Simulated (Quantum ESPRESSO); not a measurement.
# Angle-resolved view of monolayer T-GeI2, part 2 of 6

How far below the vacuum do the levels of monolayer T-GeI2 lie, and where along the normal do they sit?

Quantum ESPRESSO 7.5; DFT, PBEsol, plane waves, ultrasoft GBRV pseudopotentials, scalar-relativistic (the session's first sound run).

So far. Step 2 (The crystal that the slab is cut from): At this level the gap is 1.77 eV on the k-mesh of the self-consistent run, which can miss the band edges.

## 3. Relaxing the atoms

System of this step: GeI2. The cell holds 3 atoms: 2 I and 1 Ge. Cell: a = 4.130 Å, b = 4.130 Å, c = 18.395 Å, α = 90.0°, β = 90.0°, γ = 120.0°. It derives from GeI2. How the cell was made: sheets cut from a layered crystal; 1 sheet. Regions: L1, 1 atom (1 I); L2, 1 atom (1 Ge); L3, 1 atom (1 I). Vacuum lies along c.

Levels and vacuum steps follow bond lengths, so the atoms are relaxed first. A dispersion term is on.

Contents of relax.in:

```
&control
  calculation = 'relax'
  prefix = 'pes'
  outdir = './tmp'
  pseudo_dir = './pp'
  tprnfor = .true.
  nstep = 45
  forc_conv_thr = 0.00117
/
&system
  ibrav = 0
  nat = 3
  ntyp = 2
  ecutwfc = 40.0
  ecutrho = 200.0
  occupations = 'smearing'
  nbnd = 22
  smearing = 'fd'
  degauss = 0.00147
  vdw_corr = 'dft-d3'
  dftd3_version = 4
/
&electrons
  conv_thr = 1.8e-08
  mixing_beta = 0.3
  electron_maxstep = 120
  mixing_mode = 'local-TF'
/
&ions
/
ATOMIC_SPECIES
I 126.9045 i_pbesol_v1.uspp.F.UPF
Ge 72.6300 ge_pbesol_v1.4.uspp.F.UPF
CELL_PARAMETERS angstrom
 4.130000000 0.000000000 0.000000000
 -2.065000000 3.576684918 0.000000000
 0.000000000 0.000000000 18.395000000
ATOMIC_POSITIONS crystal
I 0.333333333 0.666666667 0.592280511
Ge 0.000000000 0.000000000 0.500000000
I 0.666666667 0.333333333 0.407719489
K_POINTS automatic
6 6 1 0 0 0
```

The run is started by

```sh
$ OMP_NUM_THREADS=1 mpirun -n 4 pw.x -nk 4 -in relax.in > relax.out
```

The log of the run:

```text
[banner, memory and clock lines left out]
Program PWSCF v.7.5 starts

          URL

     Message from routine setup:
     using ibrav=0 with symmetry is DISCOURAGED, use correct ibrav instead

     G-vector sticks info

     bravais-lattice index     =            0
     lattice parameter (alat)  =       7.8046  a.u.
     unit-cell volume          =    1833.6951 (a.u.)^3
     number of atoms/cell      =            3
     number of atomic types    =            2
     number of electrons       =        28.00
     number of Kohn-Sham states=           22
     kinetic-energy cutoff     =      40.0000  Ry
     charge density cutoff     =     200.0000  Ry
     scf convergence threshold =      1.8E-08
     mixing beta               =       0.3000
     number of iterations used =            8  local-TF  mixing
     energy convergence thresh.=      1.0E-04
     force convergence thresh. =      1.2E-03
     Exchange-correlation= SLA  PW   PSX  PSC
                           (   1   4  10   8   0   0   0)
     nstep                     =           45

     celldm(1)=   7.804569  celldm(2)=   0.000000  celldm(3)=   0.000000
     celldm(4)=   0.000000  celldm(5)=   0.000000  celldm(6)=   0.000000

     crystal axes: (cart. coord. in units of alat)
               a(1) = (   1.000000   0.000000   0.000000 )
               a(2) = (  -0.500000   0.866025   0.000000 )
               a(3) = (   0.000000   0.000000   4.453995 )

     reciprocal axes: (cart. coord. in units 2 pi/alat)
               b(1) = (  1.000000  0.577350 -0.000000 )
               b(2) = (  0.000000  1.154701  0.000000 )
               b(3) = (  0.000000 -0.000000  0.224518 )

     PseudoPot. # 1 for I  read from file:
     ./pp/i_pbesol_v1.uspp.F.UPF
     Pseudo is Ultrasoft + core correction, Zval =  7.0
     Generated by new atomic code, or converted to UPF format
     Using radial grid of  893 points,  6 beta functions with:
                l(1) =   0
                l(2) =   0
                l(3) =   1
                l(4) =   1
                l(5) =   2
                l(6) =   2
     Q(r) pseudized with  8 coefficients,  rinner =    1.500   1.500   1.500
                                                       1.500   1.500

     PseudoPot. # 2 for Ge read from file:
     ./pp/ge_pbesol_v1.4.uspp.F.UPF
     Pseudo is Ultrasoft + core correction, Zval = 14.0
     Generated by new atomic code, or converted to UPF format
     Using radial grid of  873 points,  6 beta functions with:
                l(1) =   0
                l(2) =   0
                l(3) =   1
                l(4) =   1
                l(5) =   2
                l(6) =   2
     Q(r) pseudized with  8 coefficients,  rinner =    1.400   1.400   1.400
                                                       1.400   1.400

     atomic species   valence    mass     pseudopotential
     I                 7.00   126.90450     I ( 1.00)
     Ge               14.00    72.63000     Ge( 1.00)

     12 Sym. Ops., with inversion, found

   Cartesian axes

     site n.     atom                  positions (alat units)
         1        I      tau(   1) = (  -0.0000000   0.5773503   2.6380145  )
         2        Ge     tau(   2) = (   0.0000000   0.0000000   2.2269976  )
         3        I      tau(   3) = (   0.5000000   0.2886751   1.8159806  )

     DFT-D3 Dispersion Correction (3-body terms):
       Reference C6 values for interpolation:

         atom   Coordination number   C6
         Ge         0.000           727.09
         Ge         0.943           633.70
         Ge         1.945           573.31
         Ge         2.919           459.90
         Ge         3.897           360.58
         I          0.000           703.93
         I          0.997           717.00

       Values used:

         atom   Coordination number  R0_AB[au]  C6      C8
         I          3.263            3.532    717.00  65856.01
         Ge         5.038            3.649    360.58  33210.61
         I          3.263            3.532    717.00  65856.01

         Molecular C6 ( Ry / a.u.^6 ) =      5259.55

     number of k points=     7  Fermi-Dirac smearing, width (Ry)=  0.0015
                       cart. coord. in units 2pi/alat
        k(    1) = (   0.0000000   0.0000000   0.0000000), wk =   0.0555556
        k(    2) = (   0.0000000   0.1924501   0.0000000), wk =   0.3333333
        k(    3) = (   0.0000000   0.3849002   0.0000000), wk =   0.3333333
        k(    4) = (   0.0000000  -0.5773503   0.0000000), wk =   0.1666667
        k(    5) = (   0.1666667   0.2886751   0.0000000), wk =   0.3333333
        k(    6) = (   0.1666667   0.4811252   0.0000000), wk =   0.6666667
        k(    7) = (   0.3333333   0.5773503   0.0000000), wk =   0.1111111

     Dense  grid:    87763 G-vectors     FFT dimensions: (  36,  36, 160)

     Smooth grid:    62731 G-vectors     FFT dimensions: (  32,  32, 144)

     Check: negative core charge=   -0.000002

     Initial potential from superposition of free atoms

     starting charge      27.9990, renormalised to      28.0000

     negative rho (up, down):  1.994E-04 0.000E+00
     Starting wfcs are   17 randomized atomic wfcs +    5 random wfcs

     per-process dynamical memory:    67.0 Mb

     Self-consistent Calculation

     iteration #  1     ecut=    40.00 Ry     beta= 0.30
     Davidson diagonalization with overlap
     ethr =  1.00E-02,  avg # of iterations =  7.0

     Threshold (ethr) on eigenvalues was too large:
     Diagonalizing with lowered threshold

     Davidson diagonalization with overlap
     ethr =  4.01E-05,  avg # of iterations =  8.9

     negative rho (up, down):  3.688E-05 0.000E+00

     total energy              =    -343.55935636 Ry
     estimated scf accuracy    <       0.01062479 Ry

     iteration #  2     ecut=    40.00 Ry     beta= 0.30
     Davidson diagonalization with overlap
     ethr =  3.79E-05,  avg # of iterations =  1.0

     negative rho (up, down):  1.407E-05 0.000E+00

     total energy              =    -343.55748858 Ry
     estimated scf accuracy    <       0.00641993 Ry

     iteration #  3     ecut=    40.00 Ry     beta= 0.30
     Davidson diagonalization with overlap
     ethr =  2.29E-05,  avg # of iterations =  2.0

     negative rho (up, down):  2.335E-06 0.000E+00

     total energy              =    -343.55822308 Ry
     estimated scf accuracy    <       0.00021422 Ry

     iteration #  4     ecut=    40.00 Ry     beta= 0.30
     Davidson diagonalization with overlap
     ethr =  7.65E-07,  avg # of iterations =  6.7

     negative rho (up, down):  6.544E-07 0.000E+00

[...]
estimated scf accuracy    <          1.9E-09 Ry

     iteration #  8     ecut=    40.00 Ry     beta= 0.30
     Davidson diagonalization with overlap
     ethr =  6.89E-12,  avg # of iterations =  2.0

[...]
total energy              =    -343.55922288 Ry
     estimated scf accuracy    <          1.0E-09 Ry

     iteration #  9     ecut=    40.00 Ry     beta= 0.30
     Davidson diagonalization with overlap
     ethr =  3.58E-12,  avg # of iterations =  2.0

[...]
End of self-consistent calculation

[...]
k = 0.0000-0.5774 0.0000 (  7862 PWs)   bands (ev):

[...]
k = 0.1667 0.4811 0.0000 (  7837 PWs)   bands (ev):

[...]
k = 0.3333 0.5774 0.0000 (  7872 PWs)   bands (ev):

[...]
2.2526   5.2723   5.7446   5.7447   5.9509   6.3219

     the Fermi energy is    -0.6405 ev

!    total energy              =    -343.55922288 Ry
     estimated scf accuracy    <          2.7E-10 Ry
     smearing contrib. (-TS)   =       0.00000000 Ry
     internal energy E=F+TS    =    -343.55922288 Ry

     The total energy is F=E-TS. E is the sum of the following terms:
     one-electron contribution =    -751.06800976 Ry
     hartree contribution      =     387.09879606 Ry
     xc contribution           =    -153.28320543 Ry
     ewald contribution        =     173.73565037 Ry
     DFT-D3 Dispersion         =      -0.04245411 Ry

     convergence has been achieved in   9 iterations

     negative rho (up, down):  7.083E-05 0.000E+00

     Forces acting on atoms (cartesian axes, Ry/au):

     atom    1 type  1   force =     0.00000000    0.00000000    0.00015880
     atom    2 type  2   force =     0.00000000   -0.00000000    0.00000000
     atom    3 type  1   force =     0.00000000    0.00000000   -0.00015880

     Total force =     0.000225     Total SCF correction =     0.000012
     Energy error            =      1.4E-04 Ry
     Gradient error          =      1.6E-04 Ry/Bohr

     number of scf cycles    =   6
     number of bfgs steps    =   5

     energy             old  =    -343.5590824943 Ry
     energy             new  =    -343.5592228776 Ry

     CASE: energy            _new < energy            _old

     new trust radius        =       0.0016434705 bohr
     new conv_thr            =       0.0000000002 Ry

ATOMIC_POSITIONS (crystal)
I                0.3333333330        0.6666666670        0.5951504969
Ge              -0.0000000000        0.0000000000        0.5000000000
I                0.6666666670        0.3333333330        0.4048495031

     XML data file
     NEW-OLD atomic charge density approx. for the potential

     Check: negative core charge=   -0.000002

     negative rho (up, down):  7.080E-05 0.000E+00

     per-process dynamical memory:    71.5 Mb

     Self-consistent Calculation

     iteration #  1     ecut=    40.00 Ry     beta= 0.30
     Davidson diagonalization with overlap
     ethr =  1.00E-06,  avg # of iterations =  2.0

     Threshold (ethr) on eigenvalues was too large:
     Diagonalizing with lowered threshold

     Davidson diagonalization with overlap
     ethr =  2.28E-10,  avg # of iterations =  5.0

     negative rho (up, down):  7.076E-05 0.000E+00

     total energy              =    -343.55922315 Ry
     estimated scf accuracy    <       0.00000010 Ry

     iteration #  2     ecut=    40.00 Ry     beta= 0.30
     Davidson diagonalization with overlap
     ethr =  3.61E-10,  avg # of iterations =  1.0

     negative rho (up, down):  7.069E-05 0.000E+00

     total energy              =    -343.55922313 Ry
     estimated scf accuracy    <       0.00000006 Ry

     iteration #  3     ecut=    40.00 Ry     beta= 0.30
     Davidson diagonalization with overlap
     ethr =  2.17E-10,  avg # of iterations =  2.0

     negative rho (up, down):  7.107E-05 0.000E+00

     total energy              =    -343.55922314 Ry
     estimated scf accuracy    <          1.5E-09 Ry

     iteration #  4     ecut=    40.00 Ry     beta= 0.30
     Davidson diagonalization with overlap
     ethr =  5.48E-12,  avg # of iterations =  2.3

     negative rho (up, down):  7.111E-05 0.000E+00

     total energy              =    -343.55922314 Ry
     estimated scf accuracy    <          1.9E-10 Ry

     iteration #  5     ecut=    40.00 Ry     beta= 0.30
     Davidson diagonalization with overlap
     ethr =  6.80E-13,  avg # of iterations =  3.1

     negative rho (up, down):  7.084E-05 0.000E+00

     End of self-consistent calculation

          k = 0.0000 0.0000 0.0000 (  7791 PWs)   bands (ev):

[...]
0.8761   3.0544   3.4461   4.0329   4.9280   5.6444

          k = 0.0000 0.1925 0.0000 (  7817 PWs)   bands (ev):

[...]
1.4544   3.4418   3.5990   4.3807   4.5004   5.4015

          k = 0.0000 0.3849 0.0000 (  7826 PWs)   bands (ev):

[...]
1.8301   3.3025   4.3103   4.6807   5.3696   6.2150

          k = 0.0000-0.5774 0.0000 (  7862 PWs)   bands (ev):

   -26.0217 -26.0172 -26.0128 -26.0102 -26.0091 -13.9166 -13.7809  -9.5159
    -6.1176  -4.6318  -4.3256  -3.5185  -3.0226  -2.9226   0.9890   1.7219
     1.7873   2.9285   5.6342   5.6847   5.8095   6.1210

          k = 0.1667 0.2887 0.0000 (  7810 PWs)   bands (ev):

   -26.0200 -26.0177 -26.0119 -26.0117 -26.0101 -14.4089 -13.8601  -9.0222
    -5.0822  -4.8969  -3.9226  -3.4778  -3.1588  -1.9096   1.0793   1.6054
     1.8056   3.8499   4.1057   4.6554   4.7455   5.1300

          k = 0.1667 0.4811 0.0000 (  7837 PWs)   bands (ev):

   -26.0209 -26.0179 -26.0121 -26.0106 -26.0095 -13.9670 -13.7342  -9.4582
    -5.8453  -5.0426  -4.6466  -3.6495  -3.2701  -2.2874   1.3455   1.7609
     1.9303   3.7248   5.1237   5.4016   5.9216   6.0674

          k = 0.3333 0.5774 0.0000 (  7872 PWs)   bands (ev):

   -26.0195 -26.0195 -26.0107 -26.0105 -26.0105 -13.7444 -13.7444  -9.5965
    -5.5247  -5.5247  -5.2813  -3.5136  -3.5136  -2.2649   1.6563   1.6563
     2.2500   5.2741   5.7460   5.7460   5.9511   6.3215

     the Fermi energy is    -0.6411 ev

!    total energy              =    -343.55922314 Ry
     estimated scf accuracy    <          2.1E-11 Ry
     smearing contrib. (-TS)   =       0.00000000 Ry
     internal energy E=F+TS    =    -343.55922314 Ry

     The total energy is F=E-TS. E is the sum of the following terms:
     one-electron contribution =    -750.91519761 Ry
     hartree contribution      =     387.02207326 Ry
     xc contribution           =    -153.28261743 Ry
     ewald contribution        =     173.65896615 Ry
     DFT-D3 Dispersion         =      -0.04244751 Ry

     convergence has been achieved in   5 iterations

     negative rho (up, down):  7.084E-05 0.000E+00

     Forces acting on atoms (cartesian axes, Ry/au):

     atom    1 type  1   force =     0.00000000   -0.00000000    0.00000303
     atom    2 type  2   force =     0.00000000   -0.00000000    0.00000000
     atom    3 type  1   force =    -0.00000000   -0.00000000   -0.00000303

     Total force =     0.000004     Total SCF correction =     0.000004
     SCF correction compared to forces is large: reduce conv_thr to get better values
     Energy error            =      2.6E-07 Ry
     Gradient error          =      3.0E-06 Ry/Bohr

     bfgs converged in   7 scf cycles and   6 bfgs steps
     (criteria: energy <  1.0E-04 Ry, force <  1.2E-03 Ry/Bohr)

     End of BFGS Geometry Optimization

     Final energy             =    -343.5592231397 Ry

     File ./tmp/pes.bfgs deleted, as requested
Begin final coordinates

ATOMIC_POSITIONS (crystal)
I                0.3333333330        0.6666666670        0.5951504969
Ge              -0.0000000000        0.0000000000        0.5000000000
I                0.6666666670        0.3333333330        0.4048495031
End final coordinates

     XML data file, charge density, pseudopotentials, collected wavefunctions

                                        0.00s GPU  (     421 calls)
```

Run time: 65 s. Hardware: 4 MPI ranks of Arm Neoverse V1, shared host; 4.4 min of CPU time.

Step by step:

```tsv
step	energy less that of the first step (eV)	largest force (eV/Å)
1	0.0000	0.2539
2	-0.0025	0.2276
3	-0.0050	0.1991
4	-0.0080	0.1570
5	-0.0113	0.0951
6	-0.0132	0.0041
7	-0.0132	0.0001
```

The atoms that moved most (Å):

```tsv
atom	dx	dy	dz	length
I1	0.000	0.000	0.053	0.053
I3	0.000	0.000	-0.053	0.053
```

Final coordinates:

```cif
data_structure
_symmetry_space_group_name_H-M 'P 1'
_symmetry_Int_Tables_number 1
_cell_length_a 4.1300
_cell_length_b 4.1300
_cell_length_c 18.3950
_cell_angle_alpha 90.000
_cell_angle_beta 90.000
_cell_angle_gamma 120.000
_cell_volume 271.73
loop_
_atom_site_label
_atom_site_type_symbol
_atom_site_fract_x
_atom_site_fract_y
_atom_site_fract_z
_atom_site_occupancy
I1 I 0.33333 0.66667 0.59515 1
Ge2 Ge 0.00000 0.00000 0.50000 1
I3 I 0.66667 0.33333 0.40485 1
```

This step gave:

| Quantity | Value |
| --- | --- |
| free energy | -4674.3614 eV |
| Fermi energy | -0.6411 eV |
| gap on the k-mesh | 2.102 eV |

The relaxation ends 4.4 meV an atom lower, with a largest force of 7.8e-5 eV/Å.

(Continued in part 3 of 6.)

[Logs are printed without paths, hosts, clocks, repeated set-up lines and the standing remarks that a program may print on its own settings, such as how far it seeks lower states.]

[Hosts, paths, dates, database ids (printed as entryN), source tags and the programs' standing remarks are cut or masked in the printed files.]

[Maps of the electrostatic potential energy from the unnamed code leave out the sawtooth potential of an applied field or a dipole correction, so their vacuum need not be flat; work functions include it.]
